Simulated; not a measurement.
# Collinear magnetic orders of YCo4B

A self-consistent run ends on one state, which hangs on the start. Several orders of YCo4B are therefore started and their energies compared.

Program: an electronic-structure code. Level of theory: PBE; plane-wave spin-polarised DFT, collinear, default PAW files, self-consistent single point. Results are calculated unless marked as measured.

### Step 1. Starting point

It takes space group P6/mmm (No. 191, hexagonal). Conventional cell: a = 5.020 Å, b = 5.020 Å, c = 6.893 Å, α = 90.00°, β = 90.00°, γ = 120.00°. Nearest to Y lie 6 B at 2.90 Å and 12 Co at 2.92 Å. Nearest to Y lie 18 Co at 2.90 to 3.18 Å. Nearest to Co lie 9 Co at 2.43 to 2.90 Å and 3 Y at 2.90 Å. Nearest to Co lie 2 B at 2.08 Å and 7 Co at 2.43 to 2.99 Å and 4 Y at 2.92 to 3.18 Å. Nearest to B lie 6 Co at 2.08 Å and 3 Y at 2.90 Å and 3 B at 2.90 Å. Farther neighbours are not listed.

Coordinates:

```cif
data_structure
_symmetry_space_group_name_H-M 'P6/mmm'
_symmetry_Int_Tables_number 191
_cell_length_a 5.0200
_cell_length_b 5.0200
_cell_length_c 6.8930
_cell_angle_alpha 90.000
_cell_angle_beta 90.000
_cell_angle_gamma 120.000
_cell_volume 150.43
loop_
_atom_site_label
_atom_site_type_symbol
_atom_site_symmetry_multiplicity
_atom_site_Wyckoff_symbol
_atom_site_fract_x
_atom_site_fract_y
_atom_site_fract_z
_atom_site_occupancy
Y1 Y 1 b 0.00000 0.00000 0.50000 1
Y2 Y 1 a 0.00000 0.00000 0.00000 1
Co1 Co 2 c 0.33333 0.66667 0.00000 1
Co2 Co 6 i 0.50000 0.00000 0.28300 1
B1 B 2 d 0.33333 0.66667 0.50000 1
```

### Step 2. Run 1 (ferro ++++++++)

The first start has every moment pointing the same way.

Input file input.yaml:

```yaml
crystal:
  lattice:
    - [5.02, 0.0, 0.0]
    - [-2.51, 4.347447527, 0.0]
    - [0.0, 0.0, 6.893]
  atoms:
    - { symbol: "Y", position: [0.0, 0.0, 0.5] }
    - { symbol: "Y", position: [0.0, 0.0, 0.0] }
    - { symbol: Co, position: [0.3333333333, 0.6666666667, 0.0], spin: 2.0 }
    - { symbol: Co, position: [0.6666666667, 0.3333333333, 0.0], spin: 2.0 }
    - { symbol: Co, position: [0.5, 0.0, 0.283], spin: 2.0 }
    - { symbol: Co, position: [0.5, 0.5, 0.283], spin: 2.0 }
    - { symbol: Co, position: [0.0, 0.5, 0.283], spin: 2.0 }
    - { symbol: Co, position: [0.0, 0.5, 0.717], spin: 2.0 }
    - { symbol: Co, position: [0.5, 0.5, 0.717], spin: 2.0 }
    - { symbol: Co, position: [0.5, 0.0, 0.717], spin: 2.0 }
    - { symbol: B, position: [0.3333333333, 0.6666666667, 0.5] }
    - { symbol: B, position: [0.6666666667, 0.3333333333, 0.5] }
magnetization:
  spin_polarized: true
kpoints:
  mp_grid: { grid: [10, 10, 8] }
hamiltonian:
  xc: pbe
scf:
  occupations: { method: fermi_dirac, width: 0.05 }
  lower_state_search: "off"
checkpoint:
  write: ground.run
  compress: false
  write_wavefunctions: false
  write_every: 100000
```

Run with:

```sh
> dft run input.yaml --threads 8 --pin off --max-ram 15360MiB --backend cpu --events-out ev --progress --plain --runs-dir out
```

Numbers of over 12 decimals in the logs are rounded to 6 here.

The log of the run:

```text
Engine: dft, aarch64-unknown-linux-gnu
Pseudopotentials: kind: paw
Pseudopotential: Y, paw, valence charge 11, recommended cutoff 420 eV (normal), Y.paw
Pseudopotential: Co, paw, valence charge 17, recommended cutoff 420 eV (normal), Co.paw
Pseudopotential: B, paw, valence charge 3, recommended cutoff 420 eV (normal), B.paw
Functional definition: PBE
  parameter kappa = 0.804
  parameter beta = 0.066725
  exchange = pbe_x(kappa = kappa, mu = beta*pi^2/3)
  correlation = pbe_c(beta = beta)
Crystal: 12 atoms, lattice volume = 150.434 Å³
Basis set: ecut = 420 eV, 2957 PW (Γ)
Bands: 108, of which v1, the nominal top of the filled ones, is band 82 counted from 1 (81 counted from 0)
Symmetry: 24 space group operations
Space group: P6/mmm (ITA 191), of the structure as read, at distance tolerance 5.3e-5 Å
Magnetic group: BNS 191.233 (UNI 1463), of the structure as read, at distance tolerance 5.3e-5 Å
k-points: 70 of 800
Non-local potential: Y, projectors of the file, l = 0: 3, l = 1: 2, l = 2: 2, l = 3: 1
Non-local potential: Co, projectors of the file, l = 0: 3, l = 1: 2, l = 2: 3, l = 3: 1
Non-local potential: B, projectors of the file, l = 0: 2, l = 1: 2, l = 2: 1
PAW form: soft (Blöchl's): semilocal exchange-correlation on the pseudo side does not see the compensation charge
PAW one-centre angular grid: Y, 590 points (default); XC on 64 Gauss nodes
PAW one-centre angular grid: Co, 590 points (default); XC on 64 Gauss nodes
PAW one-centre angular grid: B, 110 points (default); XC on 64 Gauss nodes
Initial density: superposition of atomic densities (chi_scale 0.1, normalization cell, long waves kept (reshape's long-wave potential 0.00 eV rms))
Starting moments: Σ|m| = 16 μB on 8 of 12 sites
Initial wavefunctions: pseudopotential atomic-orbital guess
Functional: x = pbe(κ = 0.804, μ = 0.219515), c = pbe(β = 0.066725)
SCF iter   1: F=—  HF=-49023.486322 eV  |F-HF|=—  |Δ(HF+E_count)|=         —  Δρ=9.40e-2 (↑9.40e-2 ↓7.46e-2)  dr2=2.55e1  dr2_m=3.31e0  M=11.181 μB ∫|m|=12.604 μB  β_m=0.30  ethr=3.10e-3  ⟨swp⟩=4.7  Hψ=44148  notcnv=0  defer=516
preconditioner: auto → Kerker (q_TF=auto, 2.768 Å⁻¹)  [metal: Δε(μ)=0.003 eV  Ē_g=8.916 eV  σ=0.050 eV  W_gap=0.02  n_scr=54 (ndim 8)  ℏωp=29.7 eV  f_vac=0.000  D(μ)=13.13/eV (n_scr^D=170)]
spin=Collinear: Kerker preconditioning applied to the charge; magnetization (m = ρ↑ − ρ↓) channel mixes plain (no charge-response kernel on spin).
SCF iter   2: F=—  HF=-49022.109971 eV  |F-HF|=—  |Δ(HF+E_count)|=    1.38e0  Δρ=8.91e-2 (↑5.13e-2 ↓8.91e-2)  dr2=1.48e1  dr2_m=3.16e0  M=9.192 μB ∫|m|=11.035 μB  β_m=0.30  ethr=3.10e-3  ⟨swp⟩=2.1  Hψ=29523  notcnv=0  defer=1600
SCF iter   3: F=—  HF=-49022.827452 eV  |F-HF|=—  |Δ(HF+E_count)|=   7.17e-1  Δρ=1.42e-1 (↑3.41e-2 ↓1.42e-1)  dr2=3.98e1  dr2_m=6.78e0  M=9.126 μB ∫|m|=11.098 μB  β_m=0.30  ethr=3.10e-3  ⟨swp⟩=2.4  Hψ=22946  notcnv=0  defer=1777
SCF iter   4: F=—  HF=-49022.004693 eV  |F-HF|=—  |Δ(HF+E_count)|=   8.23e-1  Δρ=5.22e-2 (↑2.90e-2 ↓5.22e-2)  dr2=5.40e0  dr2_m=1.76e0  M=8.818 μB ∫|m|=10.869 μB  β_m=0.30  ethr=3.10e-3  ⟨swp⟩=2.0  Hψ=16951  notcnv=0  defer=1779
SCF iter   5: F=—  HF=-49022.592250 eV  |F-HF|=—  |Δ(HF+E_count)|=   5.88e-1  Δρ=1.06e-1 (↑3.26e-2 ↓1.06e-1)  dr2=2.39e1  dr2_m=2.94e0  M=8.253 μB ∫|m|=10.418 μB  β_m=0.30  ethr=3.10e-3  ⟨swp⟩=2.5  Hψ=22108  notcnv=0  defer=1737
SCF iter   6: F=—  HF=-49021.931210 eV  |F-HF|=—  |Δ(HF+E_count)|=   6.61e-1  Δρ=2.85e-2 (↑1.99e-2 ↓2.85e-2)  dr2=1.82e0  dr2_m=4.48e-1  M=8.125 μB ∫|m|=10.370 μB  β_m=0.30  ethr=3.10e-3  ⟨swp⟩=2.0  Hψ=16008  notcnv=0  defer=1734
SCF iter   7: F=—  HF=-49021.885123 eV  |F-HF|=—  |Δ(HF+E_count)|=   4.61e-2  Δρ=1.77e-2 (↑1.77e-2 ↓1.39e-2)  dr2=9.84e-2  dr2_m=3.30e-1  M=8.093 μB ∫|m|=10.363 μB  β_m=0.30  ethr=1.11e-3  ⟨swp⟩=1.5  Hψ=16450  notcnv=0  defer=1741
SCF iter   8: F=—  HF=-49021.916890 eV  |F-HF|=—  |Δ(HF+E_count)|=   3.18e-2  Δρ=2.90e-2 (↑1.27e-2 ↓2.90e-2)  dr2=6.43e-1  dr2_m=5.38e-1  M=8.048 μB ∫|m|=10.317 μB  β_m=0.30  ethr=6.00e-5  ⟨swp⟩=2.3  Hψ=19946  notcnv=0  defer=1761
SCF iter   9: F=—  HF=-49021.934492 eV  |F-HF|=—  |Δ(HF+E_count)|=   1.76e-2  Δρ=1.57e-2 (↑1.11e-2 ↓1.57e-2)  dr2=1.04e-1  dr2_m=2.30e-1  M=7.951 μB ∫|m|=10.218 μB  β_m=0.30  ethr=6.00e-5  ⟨swp⟩=2.0  Hψ=17233  notcnv=0  defer=1761
SCF iter  10: F=—  HF=-49021.948428 eV  |F-HF|=—  |Δ(HF+E_count)|=   1.39e-2  Δρ=1.39e-2 (↑9.06e-3 ↓1.39e-2)  dr2=1.06e-1  dr2_m=1.68e-1  M=7.884 μB ∫|m|=10.140 μB  β_m=0.30  ethr=6.00e-5  ⟨swp⟩=1.0  Hψ=13726  notcnv=0  defer=1761
[...]
spin-set hold released at iteration 12 (site moments contracting): the magnetisation degrees of freedom join the quasi-Newton model from the next iteration; the mixer history was flushed
[...]
SCF iter  15: F=—  HF=-49021.978444 eV  |F-HF|=—  |Δ(HF+E_count)|=   2.79e-3  Δρ=8.16e-3 (↑2.14e-3 ↓8.16e-3)  dr2=1.30e-1  dr2_m=1.51e-2  M=7.457 μB ∫|m|=9.550 μB  β_m=0.33  ethr=2.56e-7  ⟨swp⟩=2.5  Hψ=28416  notcnv=0  defer=1759
SCF iter  16: F=—  HF=-49021.975427 eV  |F-HF|=—  |Δ(HF+E_count)|=   3.02e-3  Δρ=1.06e-3 (↑5.22e-4 ↓1.06e-3)  dr2=1.58e-3  dr2_m=3.67e-4  M=7.479 μB ∫|m|=9.565 μB  β_m=0.36  ethr=2.56e-7  ⟨swp⟩=2.0  Hψ=25913  notcnv=0  defer=1759
SCF iter  17: F=—  HF=-49021.975468 eV  |F-HF|=—  |Δ(HF+E_count)|=   4.12e-5  Δρ=7.26e-4 (↑2.93e-4 ↓7.26e-4)  dr2=1.34e-3  dr2_m=2.57e-4  M=7.482 μB ∫|m|=9.551 μB  β_m=0.49  ethr=2.56e-7  ⟨swp⟩=2.0  Hψ=19834  notcnv=0  defer=1759
SCF iter  18: F=—  HF=-49021.975571 eV  |F-HF|=—  |Δ(HF+E_count)|=   1.03e-4  Δρ=4.69e-4 (↑3.10e-4 ↓4.69e-4)  dr2=3.10e-4  dr2_m=9.20e-5  M=7.477 μB ∫|m|=9.532 μB  β_m=0.75  ethr=2.56e-7  ⟨swp⟩=1.5  Hψ=15992  notcnv=0  defer=1759
SCF iter  19: F=—  HF=-49021.975619 eV  |F-HF|=—  |Δ(HF+E_count)|=   4.76e-5  Δρ=5.94e-4 (↑2.30e-4 ↓5.94e-4)  dr2=5.65e-4  dr2_m=9.60e-5  M=7.474 μB ∫|m|=9.521 μB  β_m=0.87  ethr=1.89e-7  ⟨swp⟩=1.4  Hψ=13496  notcnv=0  defer=1759
SCF iter  20: F=—  HF=-49021.975634 eV  |F-HF|=—  |Δ(HF+E_count)|=   1.58e-5  Δρ=1.24e-4 (↑5.81e-5 ↓1.24e-4)  dr2=1.68e-5  dr2_m=6.28e-6  M=7.472 μB ∫|m|=9.507 μB  β_m=0.77  ethr=1.89e-7  ⟨swp⟩=2.0  Hψ=15880  notcnv=0  defer=1759
SCF iter  21: F=—  HF=-49021.975600 eV  |F-HF|=—  |Δ(HF+E_count)|=   3.43e-5  Δρ=6.88e-5 (↑2.81e-5 ↓6.88e-5)  dr2=7.25e-6  dr2_m=1.49e-6  M=7.471 μB ∫|m|=9.500 μB  β_m=0.89  ethr=1.03e-8  ⟨swp⟩=2.0  Hψ=18790  notcnv=0  defer=1759
SCF iter  22: F=—  HF=-49021.975601 eV  |F-HF|=—  |Δ(HF+E_count)|=   1.11e-6  Δρ=1.10e-4 (↑2.71e-5 ↓1.10e-4)  dr2=2.61e-5  dr2_m=2.69e-6  M=7.470 μB ∫|m|=9.498 μB  β_m=0.61  ethr=4.42e-9  ⟨swp⟩=1.5  Hψ=14606  notcnv=0  defer=1759  recentre
SCF iter  23: F=—  HF=-49021.975601 eV  |F-HF|=—  |Δ(HF+E_count)|=   5.92e-7  Δρ=7.87e-6 (↑3.84e-6 ↓7.87e-6)  dr2=1.70e-7  dr2_m=1.37e-8  M=7.470 μB ∫|m|=9.498 μB  β_m=0.54  ethr=4.42e-9  ⟨swp⟩=1.0  Hψ=13342  notcnv=0  defer=1759
SCF iter  24: F=-49021.975601 eV  HF=-49021.975601 eV  |F-HF|=6.84e-10  |Δ(HF+E_count)|=   1.24e-9  Δρ=1.65e-6 (↑6.53e-7 ↓1.65e-6)  dr2=1.82e-9  dr2_m=1.48e-9  M=7.470 μB ∫|m|=9.498 μB  ethr=6.10e-11  ⟨swp⟩=2.0  Hψ=27194  notcnv=0
SCF 1 converged in 24 iterations: F = -49021.975601 eV  dr2 = 1.82e-9
  greatest PAW one-centre occupation: 1.001 electrons in one spin orbital (limit 2), on the Co atom at site 3 (counted from 0), in its partial waves of l = 1
SCF converged after 24 iterations
Magnetization: 7.4701 μB (85.7350 up, 78.2650 down)
Absolute magnetization: 9.4988 μB (∫|ρ↑−ρ↓|, with the PAW one-centre terms)
Spin contamination: 0.3086 ħ² per cell (⟨S²⟩ above its minimum at these occupations)
Per-site moments (μB) at R_I (Å): [(-0.123092, 1.195548), (-0.120673, 1.195548), (1.639273, 1.002412), (1.639273, 1.002412), (0.842341, 0.859089), (0.842341, 0.859089), (0.842341, 0.859089), (0.842341, 0.859089), (0.842341, 0.859089), (0.842341, 0.859089), (-0.048295, 0.859089), (-0.048295, 0.859089)]
Free energy (F): -49021.975601 eV
Harris-Foulkes:  -49021.975601 eV  (|F-HF|=6.84e-10)
Internal energy: -49021.846914 eV  (E = F + TS)
E sigma→0 (E₀):  -49021.911257 eV
Entropy (-TS):   -0.128686 eV (-10.724 meV/atom)
Fermi energy:    15.768976 eV
--- Per-component energies (eV) ---
  E_band       = -2365.061205
  E_kinetic    = 4348.144230
  E_local      = -28815.324959  (includes V_loc(G=0)·N_el)
  E_nonlocal   = 3750.224614
  E_hartree    = 12248.353384
  E_xc         = -1687.498073
  E_vxc        = -2122.030822  (∫ρ·V_xc dr)
  E_paw        = -17928.738928  (= ΣΔE_a)
  E_vpaw       = -4022.779443  (= ΣTr[D̂ρ^β])
  E_aug_tail   = 0.000692  (compensation charges beyond the density's cutoff)
  E_ewald      = -20937.007875
  E_smearing   = -0.128686  (= −TS)
  E_closure    = -0.000000  (closes the sum)
  Σ components = -49021.975601   (vs F -49021.975601, Δ=0.00e0)
```

The job ended after 36 s (8 threads of Arm Neoverse V1, shared host; peak memory 2 GiB).

Reading the cycles: dr2 is the Hartree energy of the density residual (eV), the measure of convergence; HF is the Harris–Foulkes estimate of the energy, which meets the free energy F at convergence.

Site moment by atom:

```
atom  site moment (μB)
  Y1             -0.12
  Y2             -0.12
 Co3              1.64
 Co4              1.64
 Co5              0.84
 Co6              0.84
 Co7              0.84
 Co8              0.84
 Co9              0.84
Co10              0.84
 B11             -0.05
 B12             -0.05
```

The run ends ferromagnetic, with moments up to 1.64 μB.

[end of part 1 of 2]

[Logs and program files are shortened in this print: banners, set-up blocks, solver, clock and traceback lines can be left out without a mark of their own.]

[Logs are printed without paths, hosts, clocks, repeated set-up lines and the standing remarks that a program may print on its own settings, such as how far it seeks lower states.]

[Hosts, paths, dates, database ids (printed as entryN), source tags and the programs' standing remarks are cut or masked in the printed files.]

[Where a cell is said to come from a database of computed structures, the database is the Materials Project.]
